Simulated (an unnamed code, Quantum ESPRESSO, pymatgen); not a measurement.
## FeSb2: relaxed cells against the measured structure

A determination of FeSb2 (doi:10.3891/acta.chem.scand.23-3043, 1969; from the Crystallography Open Database) has the symmetry Pnnm by its coordinates and, in the standard setting, a = 5.8328 Å, b = 6.5376 Å, c = 3.1973 Å; the temperature isn't stated. Of 2 other database entries left by a screen for date, conditions and known doubts (one for each paper, copies merged, outliers from papers on other subjects dropped), 1 agrees within 0.3 % on the edges; their volumes differ by -0.5 to +3.0 %. The paper may order the axes otherwise. The database also has entries of this formula in Pnn2, which weren't examined. The runs start from another database entry of the same phase, one of these (a = 5.8230 Å, b = 6.5230 Å, c = 3.1940 Å). The calculations give a static lattice, without the thermal and zero-point expansion that the measured cell holds, so a cell somewhat smaller than measured can be the better one. How near does each level of theory come, and at what cost?

Calculated with the unnamed code; plane-wave DFT, scalar-relativistic, without spin-orbit coupling; levels PBEsol, LDA and r2SCAN, program as each step says.

### Step 1. The structure

It takes space group Pnnm (No. 58, orthorhombic). Conventional cell: a = 5.823 Å, b = 6.523 Å, c = 3.194 Å, α = 90.00°, β = 90.00°, γ = 90.00°. Fe has 6 Sb at 2.57 to 2.59 Å nearest. Sb has 3 Fe at 2.57 to 2.59 Å nearest. Farther neighbours are not listed.

### Step 2. PBEsol, the base run

PBEsol is the base level; it sets the cell against which the other runs are read. The cutoff is 420 eV.

The input, input.yaml:

```yaml
crystal:
  lattice:
    - [5.823, 0.0, 0.0]
    - [0.0, 6.523, 0.0]
    - [0.0, 0.0, 3.194]
  atoms:
    - { symbol: Fe, position: [0.0, 0.0, 0.0], spin: 3.0 }
    - { symbol: Fe, position: [0.5, 0.5, 0.5], spin: 3.0 }
    - { symbol: Sb, position: [0.1882, 0.6437, 0.0] }
    - { symbol: Sb, position: [0.8118, 0.3563, 0.0] }
    - { symbol: Sb, position: [0.6882, 0.8563, 0.5] }
    - { symbol: Sb, position: [0.3118, 0.1437, 0.5] }
magnetization:
  spin_polarized: true
kpoints:
  mp_grid: { grid: [6, 5, 10] }
scf:
  occupations: { method: fermi_dirac, width: 0.05 }
hamiltonian:
  xc: pbesol
  pseudopotentials: { kind: paw, paw: { folder: soft_1 }, xc_functional: pbe }
relax:
  f_tol: 0.01
  max_steps: 60
  cell: { stress_tol: 0.02 }
output:
  forces: true
  stress: true
  write_density: true
  write_potential: true
  elf: true
  volumetric_format: npy
```

On the command line:

```console
dft run input.yaml --threads 4 --pin off --max-ram 10240MiB --backend cpu --events-out ev --progress --plain --runs-dir out
```

Numbers of over 12 decimals in the logs are rounded to 6 here.

What it wrote:

```text
Engine: dft, aarch64-unknown-linux-gnu
Pseudopotentials: kind: paw
Pseudopotential: Fe, paw, valence charge 16, recommended cutoff 420 eV (normal), soft_1/Fe.paw
Pseudopotential: Sb, paw, valence charge 15, recommended cutoff 420 eV (normal), soft_1/Sb.paw
Functional definition: PBEsol
  exchange = pbesol_x
  correlation = pbesol_c
Crystal: 6 atoms, lattice volume = 121.319 Å³
Basis set: ecut = 420 eV, 2381 PW (Γ), exchange–correlation on 80×90×48 points (8 copies of the dense FFT grid, shifted against one another)
Bands: 59, of which v1, the nominal top of the filled ones, is band 46 counted from 1 (45 counted from 0)
Symmetry: 8 space group operations
Space group: Pnnm (ITA 58), of the structure as read, at distance tolerance 5.0e-5 Å
Magnetic group: BNS 58.393 (UNI 491), of the structure as read, at distance tolerance 5.0e-5 Å
k-points: 72 of 300
Non-local potential: Fe, projectors of the file, l = 0: 3, l = 1: 2, l = 2: 3, l = 3: 1
Non-local potential: Sb, projectors of the file, l = 0: 2, l = 1: 2, l = 2: 2, l = 3: 1
PAW form: soft (Blöchl's): semilocal exchange-correlation on the pseudo side does not see the compensation charge
PAW frozen core: Fe, regenerated for the run's functional, and the local potential with it (the file was generated under x = pbe(κ = 0.804, μ = 0.219515), c = pbe(β = 0.066725))
PAW frozen core: Sb, regenerated for the run's functional, and the local potential with it (the file was generated under x = pbe(κ = 0.804, μ = 0.219515), c = pbe(β = 0.066725))
PAW one-centre angular grid: Fe, 590 points (default); XC on 64 Gauss nodes
PAW one-centre angular grid: Sb, 590 points (default); XC on 64 Gauss nodes
Initial density: superposition of atomic densities (chi_scale 0.1, normalization cell)
Starting moments: Σ|m| = 6 μB on 2 of 6 sites
Initial wavefunctions: pseudopotential atomic-orbital guess
Functional: x = pbesol(κ = 0.804, μ = 0.123457), c = pbesol(β = 0.046)
iter 1 solved again at ethr=1.86e-3 eV; its pass at ethr=3.10e-3 eV (dr2=1.71e0 eV) is discarded
SCF iter   1: F=—  HF=-34527.809027 eV  |F-HF|=—  |Δ(HF+E_count)|=         —  Δρ=2.54e-2 (↑2.54e-2 ↓2.39e-2)  dr2=1.73e0  dr2_m=4.00e-1  M=4.018 μB ∫|m|=5.622 μB  β_m=0.30  ethr=1.86e-3  ⟨swp⟩=1.6  Hψ=43303  notcnv=0
Mixer restart at iter 1: flushing history
preconditioner: auto → Kerker (q_TF=auto, 2.605 Å⁻¹)  [metal: Δε(μ)=0.008 eV  Ē_g=20.785 eV  σ=0.050 eV  W_gap=0.04  n_scr=38 (ndim 8)  ℏωp=29.4 eV  f_vac=0.000  D(μ)=4.28/eV (n_scr^D=38)]
spin=Collinear: Kerker preconditioning applied to the charge; magnetization (m = ρ↑ − ρ↓) channel mixes plain (no charge-response kernel on spin).
SCF iter   2: F=—  HF=-34528.430744 eV  |F-HF|=—  |Δ(HF+E_count)|=   6.22e-1  Δρ=2.66e-2 (↑1.79e-2 ↓2.66e-2)  dr2=1.86e0  dr2_m=3.85e-1  M=3.749 μB ∫|m|=5.387 μB  β_m=0.65  ethr=1.86e-3  ⟨swp⟩=1.5  Hψ=8933  notcnv=0
SCF iter   3: F=—  HF=-34529.864095 eV  |F-HF|=—  |Δ(HF+E_count)|=    1.43e0  Δρ=2.81e-2 (↑1.49e-2 ↓2.81e-2)  dr2=1.68e0  dr2_m=4.22e-1  M=3.242 μB ∫|m|=4.938 μB  β_m=0.33  ethr=1.86e-3  ⟨swp⟩=2.7  Hψ=11300  notcnv=0
SCF iter   4: F=—  HF=-34530.431927 eV  |F-HF|=—  |Δ(HF+E_count)|=   5.68e-1  Δρ=1.68e-2 (↑1.67e-2 ↓1.68e-2)  dr2=5.04e-1  dr2_m=2.64e-1  M=2.749 μB ∫|m|=4.390 μB  β_m=0.28  ethr=1.82e-3  ⟨swp⟩=2.4  Hψ=11390  notcnv=0  defer=661
SCF iter   5: F=—  HF=-34530.669071 eV  |F-HF|=—  |Δ(HF+E_count)|=   2.37e-1  Δρ=1.85e-2 (↑1.85e-2 ↓5.75e-3)  dr2=2.76e-1  dr2_m=1.19e-1  M=2.350 μB ∫|m|=3.838 μB  β_m=0.88  ethr=5.48e-4  ⟨swp⟩=2.7  Hψ=12278  notcnv=0  defer=659
SCF iter   6: F=—  HF=-34530.780855 eV  |F-HF|=—  |Δ(HF+E_count)|=         —  Δρ=6.65e-3 (↑6.65e-3 ↓4.22e-3)  dr2=3.28e-2  dr2_m=2.91e-2  M=1.660 μB ∫|m|=2.545 μB  β_m=0.88  ethr=3.00e-4  ⟨swp⟩=2.9  Hψ=13736  notcnv=0  defer=679
Mixer restart at iter 6: flushing history
SCF iter   7: F=—  HF=-34530.789909 eV  |F-HF|=—  |Δ(HF+E_count)|=   9.05e-3  Δρ=8.71e-3 (↑3.88e-3 ↓8.71e-3)  dr2=1.38e-1  dr2_m=8.22e-3  M=1.622 μB ∫|m|=2.426 μB  β_m=0.87  ethr=3.56e-5  ⟨swp⟩=2.1  Hψ=16482  notcnv=0  defer=675
SCF iter   8: F=—  HF=-34530.808496 eV  |F-HF|=—  |Δ(HF+E_count)|=   1.86e-2  Δρ=9.15e-3 (↑9.15e-3 ↓2.10e-3)  dr2=6.03e-2  dr2_m=2.92e-2  M=1.500 μB ∫|m|=2.267 μB  β_m=0.20  ethr=3.56e-5  ⟨swp⟩=2.8  Hψ=17645  notcnv=0  defer=677
SCF iter   9: F=—  HF=-34530.788241 eV  |F-HF|=—  |Δ(HF+E_count)|=   2.03e-2  Δρ=4.14e-3 (↑4.14e-3 ↓3.08e-3)  dr2=1.61e-3  dr2_m=1.38e-2  M=1.493 μB ∫|m|=2.242 μB  β_m=0.65  ethr=3.56e-5  ⟨swp⟩=2.0  Hψ=16323  notcnv=0  defer=683
SCF iter  10: F=—  HF=-34530.788937 eV  |F-HF|=—  |Δ(HF+E_count)|=   6.96e-4  Δρ=4.16e-3 (↑4.16e-3 ↓2.14e-3)  dr2=5.33e-3  dr2_m=1.06e-2  M=1.292 μB ∫|m|=1.973 μB  β_m=0.45  ethr=1.75e-6  ⟨swp⟩=2.2  Hψ=16274  notcnv=0  defer=683
SCF iter  11: F=-34530.781849 eV  HF=-34530.796381 eV  |F-HF|=1.45e-2  |Δ(HF+E_count)|=   7.44e-3  Δρ=7.48e-3 (↑7.48e-3 ↓4.14e-3)  dr2=1.40e-2  dr2_m=3.63e-2  M=0.939 μB ∫|m|=1.521 μB  β_m=0.31  ethr=1.75e-6  ⟨swp⟩=2.2  Hψ=15853  notcnv=0  defer=684
[...]
SCF 1 converged in 28 iterations: F = -34530.818276 eV  dr2 = 1.27e-9
  greatest PAW one-centre occupation: 1.000 electrons in one spin orbital (limit 2), on the Fe atom at site 1 (counted from 0), in its partial waves of l = 1
relax step   1: F+E_penalty+E_count = -34530.81827639 eV  Δ(F+E_penalty+E_count) = +0.000e0 eV  max|allowed force component| = 2.696e-1 eV/Å  Δτ_max = 0.0000 Å  P = -4.903 GPa  Ω = 121.319 Å³  (28 SCF iters, dr2 threshold 1.00e-7 eV, accepted)
[...]
relax step   2: F+E_penalty+E_count = -34530.85232489 eV  Δ(F+E_penalty+E_count) = -3.405e-2 eV  max|allowed force component| = 2.261e-1 eV/Å  Δτ_max = 0.0453 Å  P = +3.788 GPa  Ω = 112.159 Å³  energy of the carried Pulay correction = +2.624e-3 eV  (11 SCF iters, dr2 threshold 6.00e-7 eV, accepted)
[...]
relax step   3: F+E_penalty+E_count = -34530.92545435 eV  Δ(F+E_penalty+E_count) = -7.313e-2 eV  max|allowed force component| = 2.240e-2 eV/Å  Δτ_max = 0.0281 Å  P = -0.310 GPa  Ω = 116.110 Å³  energy of the carried Pulay correction = +1.467e-3 eV  (10 SCF iters, dr2 threshold 6.00e-7 eV, accepted)
[...]
relax step   4: F+E_penalty+E_count = -34530.92781215 eV  Δ(F+E_penalty+E_count) = -2.358e-3 eV  max|allowed force component| = 1.011e-2 eV/Å  Δτ_max = 0.0057 Å  P = -0.082 GPa  Ω = 115.845 Å³  energy of the carried Pulay correction = +1.544e-3 eV  (8 SCF iters, dr2 threshold 6.00e-7 eV, accepted)
[...]
relax step   5: F+E_penalty+E_count = -34530.92788579 eV  Δ(F+E_penalty+E_count) = -7.364e-5 eV  max|allowed force component| = 2.967e-3 eV/Å  Δτ_max = 0.0006 Å  P = +0.000 GPa  Ω = 115.764 Å³  energy of the carried Pulay correction = +1.567e-3 eV  (9 SCF iters, dr2 threshold 3.67e-8 eV, accepted)
[...]
relax step   6: F+E_penalty+E_count = -34530.92788857 eV  Δ(F+E_penalty+E_count) = -2.779e-6 eV  max|allowed force component| = 1.346e-3 eV/Å  Δτ_max = 0.0002 Å  P = +0.000 GPa  Ω = 115.764 Å³  energy of the carried Pulay correction = +1.567e-3 eV  (8 SCF iters, dr2 threshold 1.10e-9 eV, accepted)
[...]
relax step   7: F+E_penalty+E_count = -34530.92618679 eV  Δ(F+E_penalty+E_count) = +1.702e-3 eV  max|allowed force component| = 1.332e-3 eV/Å  Δτ_max = 0.0000 Å  P = +0.007 GPa  Ω = 115.764 Å³  stress off target by 1.28e-2 GPa  SCF on the basis re-selected at this cell (its energy is not comparable with the rows above)  (12 SCF iters)
basis re-selected at this cell: Δ(F+E_penalty+E_count) = +1.702e-3 eV, ΔP = +0.006 GPa vs the last step (what re-selecting the basis moved, of the pressure what is left beyond the Pulay correction that the steps carried, after the strain that the cell walked since its last selection, with what the two solves' SCF thresholds leave and, on support functions, any second-order correction that the steps lacked; it is no m [...]
SCF converged after 12 iterations
Magnetization: 0.0000 μB (46.0000 up, 46.0000 down)
Absolute magnetization: 0.0000 μB (∫|ρ↑−ρ↓|, with the PAW one-centre terms)
Spin contamination: 0.0000 ħ² per cell (⟨S²⟩ above its minimum at these occupations)
Per-site moments (μB) at R_I (Å): [(2.835847692497393e-10, 1.042027), (2.8358469929702445e-10, 1.042027), (-2.2065825568793812e-11, 1.042027), (-2.206572770469471e-11, 1.042027), (-2.2065525115841626e-11, 1.042027), (-2.2065780300007986e-11, 1.042027)]
Free energy (F): -34530.926187 eV
Harris-Foulkes:  -34530.926187 eV  (|F-HF|=7.28e-12)
Internal energy: -34530.910571 eV  (E = F + TS)
E sigma→0 (E₀):  -34530.918379 eV
Entropy (-TS):   -0.015616 eV (-2.603 meV/atom)
Fermi energy:    14.433567 eV
--- Per-component energies (eV) ---
  E_band       = -925.152269
  E_kinetic    = 1331.302359
  E_local      = -10834.948269  (includes V_loc(G=0)·N_el)
  E_nonlocal   = 2153.761530
  E_hartree    = 4585.174680
  E_xc         = -617.193608
  E_vxc        = -653.257572  (∫ρ·V_xc dr)
  E_paw        = -20580.932528  (= ΣΔE_a)
  E_vpaw       = -2092.358480  (= ΣTr[D̂ρ^β])
  E_aug_tail   = -0.001414  (compensation charges beyond the density's cutoff)
  E_ewald      = -10569.759147
  E_core_change = 1.685824  (= ΣΔE_core)
  E_smearing   = -0.015616  (= −TS)
  E_closure    = 0.000000  (closes the sum)
  Σ components = -34530.926187   (vs F -34530.926187, Δ=0.00e0)
--- Forces (eV/Å), atoms counted from 1 ---
  atom   1  Fe    -0.00000000    -0.00000000    -0.00000000
  atom   2  Fe    -0.00000000    -0.00000000     0.00000000
  atom   3  Sb     0.00064132    -0.00133240    -0.00000000
  atom   4  Sb    -0.00064132     0.00133240     0.00000000
  atom   5  Sb     0.00064132     0.00133240    -0.00000000
  atom   6  Sb    -0.00064132    -0.00133240     0.00000000
  max |Σ_I F_I| component: 7.89e-31 eV/Å
--- Stress (GPa, compression-positive) ---
        0.000711       0.000000      -0.000000
        0.000000       0.012814      -0.000000
       -0.000000      -0.000000       0.006244
  P = ⅓ Tr σ = 0.0066 GPa (0.066 kbar)
--- Band table (eV; the first three rows and the last of 144) ---
  k-point 0 ↑: bands = [... 42 lower, 13.8029, 14.0777, 14.1087, 14.1959, 15.5579, 16.8536, 18.3246, 18.8027, ... 9 higher]
  k-point 1 ↑: bands = [... 42 lower, 13.7869, 13.9744, 14.0450, 14.1842, 15.4569, 15.8695, 18.1978, 18.2151, ... 9 higher]
  k-point 2 ↑: bands = [... 42 lower, 13.7123, 13.7173, 13.8629, 14.1087, 14.5762, 15.6287, 16.4079, 17.0111, ... 9 higher]
  k-point 71 ↓: bands = [... 42 lower, 13.5497, 13.5497, 14.4635, 14.4635, 14.7339, 14.7339, 16.4391, 16.4391, ... 9 higher]
--- Relaxed structure (6 steps of the walk, 6 accepted, 1 SCFs on fresh bases) ---
  F+E_penalty+E_count = -34530.92618679 eV   max|allowed force component| = 1.332e-3 eV/Å   (the final SCF, on the basis selected at the relaxed cell)
  cell:  # Å, volume = 115.7640 Å³
    - [5.772447, 0, 0]
    - [0, 6.429015, 0]
    - [0, 0, 3.119387]
  atoms:
    - { symbol: Fe, position: [1.1326744317282272e-19, 1.994546385072214e-19, 0] }
    - { symbol: Fe, position: [0.5, 0.5, 0.5] }
    - { symbol: Sb, position: [0.191007, 0.646477, 0] }
    - { symbol: Sb, position: [0.808993, 0.353523, 0] }
    - { symbol: Sb, position: [0.691007, 0.853523, 0.5] }
    - { symbol: Sb, position: [0.308993, 0.146477, 0.5] }
```

The job ended after 2.9 min (4 threads of Arm Neoverse V1, shared host; peak memory 0.98 GiB).

The PAW files were generated with PBE; the program regenerates their frozen core and local potential for this functional.

The steps of the relaxation:

```tsv
step	energy less that of the first step (eV)	largest force component (eV/Å)	pressure (GPa)	volume (Å³)
1	0.0000	0.2696	-4.90	121.32
2	-0.0340	0.2261	3.79	112.16
3	-0.1072	0.0224	-0.31	116.11
4	-0.1095	0.0101	-0.08	115.84
5	-0.1096	0.0030	0.00	115.76
6	-0.1096	0.0013	0.00	115.76
7*	-0.1079	0.0013	0.01	115.76
```

Relaxation steps marked * repeat the geometry before them on a plane-wave basis chosen anew for their cell, so energy and pressure can jump there.

The run keeps the 8 symmetry operations that it works with, so distortions that break them were not tested.

```tsv
conventional cell, symmetrised	before	after	change
a (Å)	5.823	5.772	-0.9 %
b (Å)	6.523	6.429	-1.4 %
c (Å)	3.194	3.119	-2.3 %
volume (Å³/atom)	20.22	19.29	-4.6 %
```

The atoms that moved most (Å, as changes of fractional coordinates times the final cell):

```tsv
atom	dx	dy	dz	length
Sb5	0.016	-0.018	0.000	0.024
Sb6	-0.016	0.018	0.000	0.024
Sb3	0.016	0.018	0.000	0.024
Sb4	-0.016	-0.018	0.000	0.024
```

Final coordinates:

```xyz
6
Lattice="5.7724 0.0000 0.0000 0.0000 6.4290 0.0000 0.0000 0.0000 3.1194" Properties=species:S:1:pos:R:3 pbc="T T T"
Fe    0.0000    0.0000    0.0000
Fe    2.8862    3.2145    1.5597
Sb    1.1026    4.1562    0.0000
Sb    4.6699    2.2728    0.0000
Sb    3.9888    5.4873    1.5597
Sb    1.7836    0.9417    1.5597
```

Conventional cell: a = 5.7725 Å (-1.03 %), b = 6.4290 Å (-1.66 %), c = 3.1194 Å (-2.44 %); volume 19.294 Å³ an atom; the starting moments died out.

PBEsol: volume error -5.1 %.

Valence density in the ab plane at fractional z = 0.000, with atoms of Fe and Sb within 0.2 Å of it. It is the smooth field of the valence electrons, not physical close to the nuclei.

Ten steps, logarithmic in the rise over the least value, from '0' (0 e/Å³) to '9' (27 e/Å³), each cell a mean:
```
9731000000001148
5311000000011124
2111100000011111
1233210000000000
1366521000000000
2578731000000000
2477631000000001
1245421000011111
1112110001123321
1100000001246652
1000000001258863
1000000000257763
1000000000124542
1100000000012221
3211100000001122
7521100000000136
9731000000000259
```
Columns run along a (5.8 Å), rows up along b (6.4 Å). Atoms in or near the plane, at fractional coordinates: Fe at (0.00, 0.00), Sb at (0.19, 0.65), Sb at (0.81, 0.35).

ELF in the ab plane at fractional z = 0.000, with atoms of Fe and Sb within 0.2 Å of it. It is the smooth field of the valence electrons, not physical close to the nuclei.

Ten even steps from '0' (0.05) to '9' (0.87), each cell a mean:
```
8422210001343126
2123310001355313
2356531001344322
5543442101223223
5310133211111114
4200034321000014
4200035422111135
6422245433443356
7643444344543346
6532232235421024
4310011134410003
4200000124420013
5311211012332235
3234432100245554
2124542100135421
5313542100023223
9522331000132138
```
Columns run along a (5.8 Å), rows up along b (6.4 Å). Atoms in or near the plane, at fractional coordinates: Fe at (0.00, 0.00), Sb at (0.19, 0.65), Sb at (0.81, 0.35).

(Part 1 of 2 ends here.)

[Logs are printed without paths, hosts, clocks, repeated set-up lines and the standing remarks that a program may print on its own settings, such as how far it seeks lower states.]

[Hosts, paths, dates, database ids (printed as entryN), source tags and the programs' standing remarks are cut or masked in the printed files.]

[Quantum ESPRESSO's closing line is left out.]

[This study's Quantum ESPRESSO runs used version 7.5.]
